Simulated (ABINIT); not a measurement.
TiO2 (Pbcn), treated twice.

```xyz
12
Lattice="4.5453 0.0000 0.0000 0.0000 5.5196 0.0000 0.0000 0.0000 4.9092" Properties=species:S:1:pos:R:3 pbc="T T T"
Ti    2.2727    3.7147    3.6819
Ti    0.0000    4.5648    1.2273
Ti    2.2727    1.8050    1.2273
Ti    0.0000    0.9548    3.6819
O     3.3115    3.4126    0.3994
O     1.0388    4.8668    4.5098
O     3.5065    4.8668    2.8540
O     1.2338    3.4126    2.0552
O     3.3115    2.1070    2.8540
O     1.0388    0.6528    2.0552
O     3.5065    0.6528    0.3994
O     1.2338    2.1070    4.5098
```

The cell and positions are those that the Materials Project relaxed with its own functionals (PBE, PBE+U or r2SCAN), kept fixed. This is not the form that TiO2 usually takes at ambient conditions.

The first (ABINIT, G0W0 on LDA, norm-conserving files, 2×2×2 mesh, 110 bands, screening to 50.3 eV, Godby-Needs plasmon pole) moved the gap on the mesh from 2.56 eV to 4.48 eV.

What gap does the second give (ABINIT, G0W0 on LDA, norm-conserving files, 2×2×2 mesh, 280 bands, screening to 120.8 eV, Godby-Needs plasmon pole)?

4.12 eV, that is −0.36 eV from the first. More bands and a higher cutoff deepen the correlation part, unequally for the two edges.

The 2×2×2 mesh is coarse for this cell, which bears on the long-range parts of exchange and screening.

Measured cost of this study's runs, whether or not they are used above (ABINIT, LDA, TiO2, 12 atoms, cutoff 38 Ha), all on 4 MPI ranks of Arm Neoverse V1, shared host:

| run | k-mesh | bands | screening cutoff | frequencies | wall time |
| --- | --- | --- | --- | --- | --- |
| SCF | 4×4×4 | – | – | – | 4.2 min |
| states at fixed density | 2×2×2 | 601 | – | – | 19 min |
| screening | 2×2×2 | 110 | 1.9 Ha | plasmon pole | 98 s |
| G0W0 self-energy | 2×2×2 | 110 | 1.9 Ha | plasmon pole | 19 s |
| screening | 2×2×2 | 280 | 4.4 Ha | plasmon pole | 8.1 min |
| G0W0 self-energy | 2×2×2 | 280 | 4.4 Ha | plasmon pole | 3 min |

Each time is that of one step. Some steps read the files of earlier runs, which need not all be listed here.

[Paths, hosts, dates, memory and timing lines, banners, echoed tables and standing remarks are left out of the program output.]

[Logs are printed without paths, hosts, clocks, repeated set-up lines and the standing remarks that a program may print on its own settings, such as how far it seeks lower states.]

[Runs of the session that timed out or met a known fault of the program may be left out.]

[Hosts, paths, dates, database ids (printed as entryN), source tags and the programs' standing remarks are cut or masked in the printed files.]

[G0W0 gaps are taken among the corrected bands and points alone; a level outside them can change the order at an edge.]

[Where the unnamed code stands beside ABINIT at settings called matched, ABINIT's density can come from a denser mesh and the files from another edition; pairs whose starting gaps differed by over 0.03 eV were left out, so agreement reads better than it is.]
